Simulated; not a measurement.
# MgSiN2 (Pna2_1): G0W0 under other settings

Aim: change settings of a G0W0 run on MgSiN2 (Pna2_1) and see what moves.

Method: G0W0 on LDA, plane waves, PAW; PAW set soft_1.

**1. Set-up**

Symmetry: Pna2_1, No. 33, orthorhombic system. Conventional cell: a = 5.271 Å, b = 6.469 Å, c = 4.984 Å, α = 90.00°, β = 90.00°, γ = 90.00°. Nearest to Mg lie 4 N at 2.06 to 2.13 Å. Nearest to Si lie 4 N at 1.73 to 1.77 Å. Nearest to N lie 2 Si at 1.73 to 1.74 Å and 2 Mg at 2.06 to 2.07 Å. Nearest to N lie 2 Si at 1.76 to 1.77 Å and 2 Mg at 2.10 to 2.13 Å. Farther neighbours and most contacts between anions are not listed.

As a file:

```cif
data_structure
_symmetry_space_group_name_H-M 'P 1'
_symmetry_Int_Tables_number 1
_cell_length_a 5.2708
_cell_length_b 6.4692
_cell_length_c 4.9840
_cell_angle_alpha 90.000
_cell_angle_beta 90.000
_cell_angle_gamma 90.000
_cell_volume 169.94
loop_
_atom_site_label
_atom_site_type_symbol
_atom_site_fract_x
_atom_site_fract_y
_atom_site_fract_z
_atom_site_occupancy
Mg1 Mg 0.08448 0.62255 0.98660 1
Mg2 Mg 0.91552 0.37745 0.48660 1
Mg3 Mg 0.41552 0.12255 0.48660 1
Mg4 Mg 0.58448 0.87745 0.98660 1
Si5 Si 0.06930 0.12490 0.00000 1
Si6 Si 0.93070 0.87510 0.50000 1
Si7 Si 0.43070 0.62490 0.50000 1
Si8 Si 0.56930 0.37510 0.00000 1
N9 N 0.04855 0.09562 0.34720 1
N10 N 0.95145 0.90438 0.84720 1
N11 N 0.45145 0.59562 0.84720 1
N12 N 0.54855 0.40438 0.34720 1
N13 N 0.10859 0.65527 0.41020 1
N14 N 0.89141 0.34473 0.91020 1
N15 N 0.39141 0.15527 0.91020 1
N16 N 0.60859 0.84473 0.41020 1
```

The cell and positions come from the Crystallography Open Database and are kept as given unless a step says otherwise.

**2. The base run: 2×2×2 mesh, 433 empty bands, screening to 108 eV, PAW set soft_1 files**

Now the one-shot GW correction: screening in the RPA, then the self-energy of the levels asked for. This step takes PAW set soft_1 files.

input.yaml

```yaml
crystal:
  lattice:
    - [5.27078, 0.0, 0.0]
    - [0.0, 6.46916, 0.0]
    - [0.0, 0.0, 4.98401]
  atoms:
    - { symbol: Mg, position: [0.08448, 0.62255, 0.9866] }
    - { symbol: Mg, position: [0.91552, 0.37745, 0.4866] }
    - { symbol: Mg, position: [0.41552, 0.12255, 0.4866] }
    - { symbol: Mg, position: [0.58448, 0.87745, 0.9866] }
    - { symbol: Si, position: [0.0693, 0.1249, 0.0] }
    - { symbol: Si, position: [0.9307, 0.8751, 0.5] }
    - { symbol: Si, position: [0.4307, 0.6249, 0.5] }
    - { symbol: Si, position: [0.5693, 0.3751, 0.0] }
    - { symbol: "N", position: [0.04855, 0.09562, 0.3472] }
    - { symbol: "N", position: [0.95145, 0.90438, 0.8472] }
    - { symbol: "N", position: [0.45145, 0.59562, 0.8472] }
    - { symbol: "N", position: [0.54855, 0.40438, 0.3472] }
    - { symbol: "N", position: [0.10859, 0.65527, 0.4102] }
    - { symbol: "N", position: [0.89141, 0.34473, 0.9102] }
    - { symbol: "N", position: [0.39141, 0.15527, 0.9102] }
    - { symbol: "N", position: [0.60859, 0.84473, 0.4102] }
kpoints:
  mp_grid: { grid: [2, 2, 2] }
hamiltonian:
  xc: lda
  pseudopotentials: { kind: paw, paw: { folder: soft_1 }, xc_functional: pbe }
scf:
  occupations: { method: fixed }
gw:
  n_empty_bands: 433
  ecut_chi: 108
  qp_bands: [v4, c4]
  qp_kpoints: band_edges
  screening: { model: contour_deformation }
```

On the command line:

```sh
$ dft run input.yaml --threads 3 --pin off --max-ram 92160MiB --backend cuda --events-out ev --progress --plain --runs-dir out --devices 1 --max-vram 13GiB
```

Numbers of over 12 decimals in the logs are rounded to 6 here.

Output:

```text
GPUs: using 1 of 1 available (devices: 1).
Engine: dft, x86_64-unknown-linux-gnu
Pseudopotentials: kind: paw
Pseudopotential: Mg, paw, valence charge 10, recommended cutoff 420 eV (normal), soft_1/Mg.paw
Pseudopotential: Si, paw, valence charge 4, recommended cutoff 420 eV (normal), soft_1/Si.paw
Pseudopotential: N, paw, valence charge 5, recommended cutoff 420 eV (normal), soft_1/N.paw
Functional definition: SPW92
  exchange = slater_x
  correlation = pw_c
device memory: the entry about to start is reckoned to put 3.0 GiB on a device that reports 29.1 GiB free (of which the cap on the GPU budget leaves the run 13.0 GiB)
GPU FFT provider: cuFFT
GPU libraries: cuBLAS 13.8.2, cuFFT 12.4.0, cuSOLVER 12.3.4
Crystal: 16 atoms, lattice volume = 169.942 Å³
Basis set: ecut = 420 eV, 3341 PW (Γ)
Bands: 64, of which v1, the nominal top of the filled ones, is band 48 counted from 1 (47 counted from 0)
Symmetry: 4 space group operations
Space group: Pna21 (ITA 33), of the structure as read, at distance tolerance 5.5e-5 Å
k-points: 8
Non-local potential: Mg, projectors of the file, l = 0: 3, l = 1: 2, l = 2: 1
Non-local potential: Si, projectors of the file, l = 0: 2, l = 1: 2, l = 2: 1
Non-local potential: N, projectors of the file, l = 0: 2, l = 1: 2, l = 2: 1
PAW form: soft (Blöchl's): semilocal exchange-correlation on the pseudo side does not see the compensation charge
PAW frozen core: Mg, regenerated for the run's functional, and the local potential with it (the file was generated under x = pbe(κ = 0.804, μ = 0.219515), c = pbe(β = 0.066725))
PAW frozen core: Si, regenerated for the run's functional, and the local potential with it (the file was generated under x = pbe(κ = 0.804, μ = 0.219515), c = pbe(β = 0.066725))
PAW frozen core: N, regenerated for the run's functional, and the local potential with it (the file was generated under x = pbe(κ = 0.804, μ = 0.219515), c = pbe(β = 0.066725))
PAW one-centre angular grid: Mg, 110 points (default); XC on 64 Gauss nodes
PAW one-centre angular grid: Si, 110 points (default); XC on 64 Gauss nodes
PAW one-centre angular grid: N, 110 points (default); XC on 64 Gauss nodes
Initial density: superposition of atomic densities (chi_scale 0.1, normalization cell, long waves kept (reshape's long-wave potential 0.02 eV rms))
Initial wavefunctions: pseudopotential atomic-orbital guess
GPU buffer pool allocated for 58320 grid points (all kernels)
GPU transforms: local potential and band sums: pruned to the plane-wave sphere, on 36×45×36
Functional: x = slater, c = lda
SCF iter   1: F=—  HF=-13061.442352 eV  |F-HF|=—  |Δ(HF+E_count)|=         —  Δρ=1.16e-1  dr2=2.56e1  ethr=3.10e-3  ⟨swp⟩=5.0  Hψ=1893  notcnv=0  defer=103
[...]
NSCF: frozen V_eff on 8 k-points
G₀W₀ screening: q 1/8
[... further progress lines ...]
SCF converged after 9 iterations
Free energy (F): -13053.366163 eV
Harris-Foulkes:  -13053.366163 eV  (|F-HF|=1.06e-9)
Internal energy: -13053.366163 eV  (E = F + TS)
E sigma→0 (E₀):  -13053.366163 eV
Fermi energy:    7.634202 eV
--- Per-component energies (eV) ---
  E_band       = -1169.437122
  E_kinetic    = 1518.119630
  E_local      = -8067.978461  (includes V_loc(G=0)·N_el)
  E_nonlocal   = 1158.319839
  E_hartree    = 2760.887162
  E_xc         = -815.094038
  E_vxc        = -948.697659  (∫ρ·V_xc dr)
  E_paw        = -4009.440770  (= ΣΔE_a)
  E_vpaw       = -350.983177  (= ΣTr[D̂ρ^β])
  E_aug_tail   = 0.006650  (compensation charges beyond the density's cutoff)
  E_ewald      = -5599.765767
  E_core_change = 1.579593  (= ΣΔE_core)
  E_smearing   = -0.000000  (= −TS)
  E_closure    = -0.000000  (closes the sum)
  Σ components = -13053.366163   (vs F -13053.366163, Δ=0.00e0)
--- Band table (eV; the first three rows and the last of 8) ---
  k-point 0: bands = [... 44 lower, 6.9986, 7.0484, 7.1421, 7.1945, 11.7612, 12.9352, 13.0922, 13.4929, ... 12 higher]
  k-point 1: bands = [... 44 lower, 6.9539, 6.9539, 7.1948, 7.1948, 12.8543, 12.8543, 13.4780, 13.4780, ... 12 higher]
  k-point 2: bands = [... 44 lower, 6.8235, 6.8235, 6.8688, 6.8688, 12.6580, 12.6580, 13.3876, 13.3876, ... 12 higher]
  k-point 7: bands = [... 44 lower, 7.2007, 7.2007, 7.2472, 7.2472, 12.9409, 12.9409, 13.7566, 13.7566, ... 12 higher]
--- G₀W₀: contour deformation, 6 samples at zero and on the imaginary axis and 1 off it, 8 q-points, 433 empty bands' worth ---
  eigenvalues of the whole cell's RPA ε∞ on this k-mesh (on a slab, of 1 + 4πα/V) = 4.2404, 4.3102, 4.3351; static W/v taken at q = 0 is 0.232455
  bands read: the sum over 481 bands ends inside a degenerate multiplet in 7 slots, whose members it reads at an even weight; the widest, k=5: bands 481 to 484 (counted from 1) at 1/4 each
  gw.qp_kpoints: band_edges: 8 of 8 stored k-points solved, in 1 pass; an edge of the gap read off the rows below is read off those points alone
    ik  band        ε_KS         Σx   Σc(E_QP)       V_xc       Z   E_QP_lin       E_QP  E_QP is
     0    45      6.9986   -21.7438     3.3061   -17.8346  0.7801     6.3918     6.3954  root
     0    46      7.0484   -21.5037     3.3624   -17.4888  0.7778     6.3915     6.3959  root
     0    47      7.1421   -21.8395     3.3250   -17.9225  0.7801     6.5467     6.5501  root
     0    48      7.1945   -21.1861     3.2861   -17.2497  0.7786     6.5398     6.5442  root
     0    49     11.7612    -9.3653    -4.0536   -14.3719  0.8143    12.7213    12.7142  root
     0    50     12.9352    -6.5653    -4.2220   -11.7577  0.8199    13.9137    13.9057  root
     0    51     13.0922    -5.9470    -4.3584   -11.2659  0.8227    14.0607    14.0527  root
     0    52     13.4929    -5.7780    -4.4086   -11.1524  0.8221    14.4670    14.4586  root
[...]
7    49     12.9409    -6.6339    -4.2839   -11.9014  0.8218    13.9328    13.9245  root
     7    50     12.9409    -6.6339    -4.2839   -11.9014  0.8218    13.9328    13.9245  root
     7    51     13.7566    -6.9875    -4.3555   -12.3595  0.8147    14.7828    14.7731  root
     7    52     13.7566    -6.9875    -4.3555   -12.3595  0.8147    14.7828    14.7731  root
```

The job ended after 20 s (1 × NVIDIA H100 80GB HBM3 (shared by 6 runs) with 3 threads of AMD EPYC 7R13 (Zen 3), shared host; peak memory 1.5 GiB; 22 s of CPU time).

The column dr2 measures how far the density is from self-consistency, as an energy; F and HF (Harris–Foulkes) agree once it is small.

Numbers from this step:

```yaml
bands_summed: 481
rpa_eps_infinity_on_this_mesh_eigenvalues: 4.240, 4.310, 4.335
plane_waves_in_the_screening_matrix: 439
q_points_in_the_mesh: 8
g0w0_gap_on_the_mesh: 5.672 eV
k_of_the_valence_top: 0, -0.5, -0.5
k_of_the_conduction_bottom: 0, 0, 0
starting_gap_on_the_mesh: 4.127 eV
z_at_the_valence_top: 0.7785
z_at_the_conduction_bottom: 0.8143
least_direct_g0w0_gap_on_the_computed_points: 6.164 eV
```

The gap on the mesh goes from 4.13 eV to 5.67 eV, a correction of +1.55 eV. Between the two edge states, bare exchange in place of the xc potential would open the gap by 8.85 eV, and correlation takes back 7.31 eV.

**3. Variant: norm-conserving files, smooth pair densities**

This step: G0W0 on LDA, plane waves, norm-conserving pseudopotentials.

input.yaml, as its differences from that of step 2:

```diff
@@ -26,3 +26,3 @@
   xc: lda
-  pseudopotentials: { kind: paw, paw: { folder: soft_1 }, xc_functional: pbe }
+  pseudopotentials: { kind: nc }
 scf:
@@ -30,4 +30,4 @@
 gw:
-  n_empty_bands: 433
-  ecut_chi: 108
+  n_empty_bands: 276
+  ecut_chi: 80
   qp_bands: [v4, c4]
@@ -35 +35,2 @@
   screening: { model: contour_deformation }
+  pair_densities: pseudo
```

Output:

```text
GPUs: using 1 of 1 available (devices: 1).
[...]
GPU FFT provider: cuFFT
GPU libraries: cuBLAS 13.8.2, cuFFT 12.4.0, cuSOLVER 12.3.4
Crystal: 16 atoms, lattice volume = 169.942 Å³
Basis set: ecut = 1142.878222 eV, 14885 PW (Γ)
Bands: 64, of which v1, the nominal top of the filled ones, is band 48 counted from 1 (47 counted from 0)
[... 1 set-up line as in the run before ...]
[...]
k-points: 8
[...]
GPU buffer pool allocated for 259200 grid points (all kernels)
[...]
SCF iter   1: F=—  HF=-9203.635649 eV  |F-HF|=—  |Δ(HF+E_count)|=         —  Δρ=1.29e-1  dr2=2.92e1  ethr=3.10e-3  ⟨swp⟩=5.2  Hψ=1847  notcnv=0  defer=98
[...]
SCF iter   9: F=-9194.087184 eV  HF=-9194.087184 eV  |F-HF|=5.09e-11  |Δ(HF+E_count)|=   6.14e-8  Δρ=1.56e-6  dr2=2.70e-9  ethr=1.04e-10  ⟨swp⟩=14.5  Hψ=2362  notcnv=0
SCF 1 converged in 9 iterations: F = -9194.087184 eV  dr2 = 2.70e-9
[...]
NSCF: frozen V_eff on 8 k-points
[...]
G₀W₀ screening: q 1/8
[... further progress lines ...]
SCF converged after 9 iterations
Free energy (F): -9194.087184 eV
[...]
Internal energy: -9194.087184 eV  (E = F + TS)
E sigma→0 (E₀):  -9194.087184 eV
Fermi energy:    7.634718 eV
[...]
--- Band table (eV; the first three rows and the last of 8) ---
  k-point 0: bands = [... 44 lower, 6.9880, 7.0464, 7.1319, 7.1942, 11.7839, 12.9557, 13.1203, 13.5172, ... 12 higher]
  k-point 1: bands = [... 44 lower, 6.9492, 6.9492, 7.1964, 7.1964, 12.8771, 12.8771, 13.4982, 13.4982, ... 12 higher]
  k-point 2: bands = [... 44 lower, 6.8223, 6.8223, 6.8617, 6.8617, 12.6840, 12.6840, 13.4034, 13.4034, ... 12 higher]
  k-point 7: bands = [... 44 lower, 7.1982, 7.1982, 7.2473, 7.2473, 12.9610, 12.9610, 13.7797, 13.7797, ... 12 higher]
[...]
0    45      6.9880   -21.0798     3.6113   -16.8474  0.7829     6.3630     6.3668  root
     0    46      7.0464   -20.7877     3.6329   -16.4985  0.7805     6.3856     6.3901  root
     0    47      7.1319   -21.1696     3.6316   -16.9311  0.7828     6.5213     6.5250  root
     0    48      7.1942   -20.5263     3.5491   -16.3330  0.7815     6.5458     6.5501  root
     0    49     11.7839    -7.9979    -3.9711   -12.8544  0.8158    12.6755    12.6693  root
     0    50     12.9557    -5.9414    -4.0955   -10.9733  0.8206    13.8996    13.8922  root
     0    51     13.1203    -5.1974    -4.2453   -10.3351  0.8230    14.0195    14.0126  root
     0    52     13.5172    -5.2023    -4.2938   -10.4288  0.8224    14.4578    14.4500  root
[...]
7    49     12.9610    -5.8014    -4.1695   -10.9074  0.8222    13.9050    13.8975  root
     7    50     12.9610    -5.8014    -4.1695   -10.9074  0.8222    13.9050    13.8975  root
     7    51     13.7797    -6.2499    -4.2359   -11.4905  0.8155    14.7939    14.7844  root
     7    52     13.7797    -6.2499    -4.2359   -11.4905  0.8155    14.7939    14.7844  root
```

Run time: 17 s. Hardware: 1 × NVIDIA H100 80GB HBM3 (shared by 6 runs) with 3 threads; peak memory 1.9 GiB.

The G0W0 gap on the mesh is 5.624 eV.

Against the base:

```tsv
setting	base	variant
files	PAW set soft_1	norm-conserving
empty bands	433	276
screening cutoff (eV)	108	80
pair densities	-	pseudo
```

```tsv
quantity	variant	base
starting gap on the mesh	4.149	4.127
G0W0 gap on the mesh	5.624	5.672
least direct G0W0 gap on the computed points	6.119	6.164
Z at the valence top	0.782	0.778
Z at the conduction bottom	0.816	0.814
```

**4. Variant: accuracy level**

This step: G0W0 on LDA, plane waves, PAW; PAW set soft_1.

input.yaml, as its differences from that of step 3:

```diff
@@ -26,3 +26,3 @@
   xc: lda
-  pseudopotentials: { kind: nc }
+  pseudopotentials: { kind: paw, paw: { folder: soft_1 }, xc_functional: pbe }
 scf:
@@ -30,4 +30,4 @@
 gw:
-  n_empty_bands: 276
-  ecut_chi: 80
+  n_empty_bands: 385
+  ecut_chi: 100
   qp_bands: [v4, c4]
@@ -35,2 +35,2 @@
   screening: { model: contour_deformation }
-  pair_densities: pseudo
+accuracy: high
```

Output:

```text
GPUs: using 1 of 1 available (devices: 1).
[...]
GPU FFT provider: cuFFT
GPU libraries: cuBLAS 13.8.2, cuFFT 12.4.0, cuSOLVER 12.3.4
Crystal: 16 atoms, lattice volume = 169.942 Å³
Basis set: ecut = 420 eV, 3341 PW (Γ)
Bands: 64, of which v1, the nominal top of the filled ones, is band 48 counted from 1 (47 counted from 0)
[... 1 set-up line as in the run before ...]
[...]
k-points: 8
[...]
GPU buffer pool allocated for 90000 grid points (all kernels)
[...]
SCF iter   1: F=—  HF=-13061.442349 eV  |F-HF|=—  |Δ(HF+E_count)|=         —  Δρ=1.16e-1  dr2=2.56e1  ethr=3.10e-3  ⟨swp⟩=5.0  Hψ=1892  notcnv=0  defer=103
[...]
SCF iter   9: F=-13053.366166 eV  HF=-13053.366166 eV  |F-HF|=1.06e-9  |Δ(HF+E_count)|=   2.37e-8  Δρ=2.50e-6  dr2=1.07e-8  ethr=1.04e-10  ⟨swp⟩=14.1  Hψ=2236  notcnv=0
SCF 1 converged in 9 iterations: F = -13053.366166 eV  dr2 = 1.07e-8
[...]
G₀W₀ screening: q 1/8
[... further progress lines ...]
SCF converged after 9 iterations
Free energy (F): -13053.366166 eV
[...]
Internal energy: -13053.366166 eV  (E = F + TS)
E sigma→0 (E₀):  -13053.366166 eV
Fermi energy:    7.634202 eV
[...]
--- Band table (eV; the first three rows and the last of 8) ---
  k-point 0: bands = [... 44 lower, 6.9986, 7.0484, 7.1421, 7.1945, 11.7612, 12.9352, 13.0922, 13.4929, ... 12 higher]
  k-point 1: bands = [... 44 lower, 6.9539, 6.9539, 7.1948, 7.1948, 12.8543, 12.8543, 13.4780, 13.4780, ... 12 higher]
  k-point 2: bands = [... 44 lower, 6.8235, 6.8235, 6.8688, 6.8688, 12.6580, 12.6580, 13.3876, 13.3876, ... 12 higher]
  k-point 7: bands = [... 44 lower, 7.2007, 7.2007, 7.2472, 7.2472, 12.9409, 12.9409, 13.7566, 13.7566, ... 12 higher]
[...]
0    45      6.9986   -21.7438     3.3565   -17.8346  0.7808     6.4429     6.4459  root
     0    46      7.0484   -21.5037     3.4089   -17.4888  0.7784     6.4386     6.4424  root
     0    47      7.1421   -21.8395     3.3743   -17.9225  0.7807     6.5965     6.5993  root
     0    48      7.1945   -21.1861     3.3313   -17.2497  0.7792     6.5856     6.5893  root
     0    49     11.7612    -9.3653    -4.0319   -14.3719  0.8148    12.7434    12.7359  root
     0    50     12.9352    -6.5653    -4.1980   -11.7577  0.8201    13.9381    13.9297  root
     0    51     13.0922    -5.9470    -4.3368   -11.2659  0.8229    14.0826    14.0743  root
     0    52     13.4929    -5.7780    -4.3867   -11.1524  0.8222    14.4893    14.4806  root
[...]
7    49     12.9409    -6.6339    -4.2613   -11.9014  0.8219    13.9558    13.9472  root
     7    50     12.9409    -6.6339    -4.2613   -11.9014  0.8219    13.9558    13.9472  root
     7    51     13.7566    -6.9875    -4.3325   -12.3595  0.8149    14.8062    14.7960  root
     7    52     13.7566    -6.9875    -4.3325   -12.3595  0.8149    14.8062    14.7960  root
```

Wall time 16 s (1 × NVIDIA H100 80GB HBM3 (shared by 6 runs) with 3 threads); peak memory 1.5 GiB; 12 s of CPU time.

The G0W0 gap on the mesh is 5.646 eV.

Against the base:

```tsv
setting	base	variant
empty bands	433	385
screening cutoff (eV)	108	100
accuracy	-	high
```

```tsv
quantity	variant	base
starting gap on the mesh	4.127	4.127
G0W0 gap on the mesh	5.646	5.672
least direct G0W0 gap on the computed points	6.137	6.164
Z at the valence top	0.779	0.778
Z at the conduction bottom	0.815	0.814
```

**5. Results**

```
base                                         : 5.67 eV, 20 s
norm-conserving files, smooth pair densities : 5.62 eV, 17 s
accuracy level                               : 5.65 eV, 16 s
```

What this shows: Norm-conserving files, smooth pair densities: the gap moves by −0.05 eV (the plane-wave cutoff goes from 420 to 1142.88 eV). The variant differs from the base in files, empty bands, screening cutoff and pair densities together, so the change can't be laid to one of them. Accuracy level: the gap moves by −0.03 eV. The variant differs from the base in empty bands, screening cutoff and accuracy together, so the change can't be laid to one of them. All runs here use a coarse mesh and modest cutoffs; they test settings and are not final values. The 2×2×2 mesh is coarse for this cell (its supercell is 10 Å along the shortest edge). The RPA ε∞ on it, from the LDA start, is 4.24, 4.31 and 4.34; such meshes misread the long-range screening, most where the gap is narrow.

[Paths, hosts, dates, memory and timing lines, banners, echoed tables and standing remarks are left out of the program output.]

[Logs are printed without paths, hosts, clocks, repeated set-up lines and the standing remarks that a program may print on its own settings, such as how far it seeks lower states.]

[Runs of the session that timed out or met a known fault of the program may be left out.]

[Cells called generated may have been cut or substituted from an entry of the Crystallography Open Database or the Materials Project.]

[Hosts, paths, dates, database ids (printed as entryN), source tags and the programs' standing remarks are cut or masked in the printed files.]
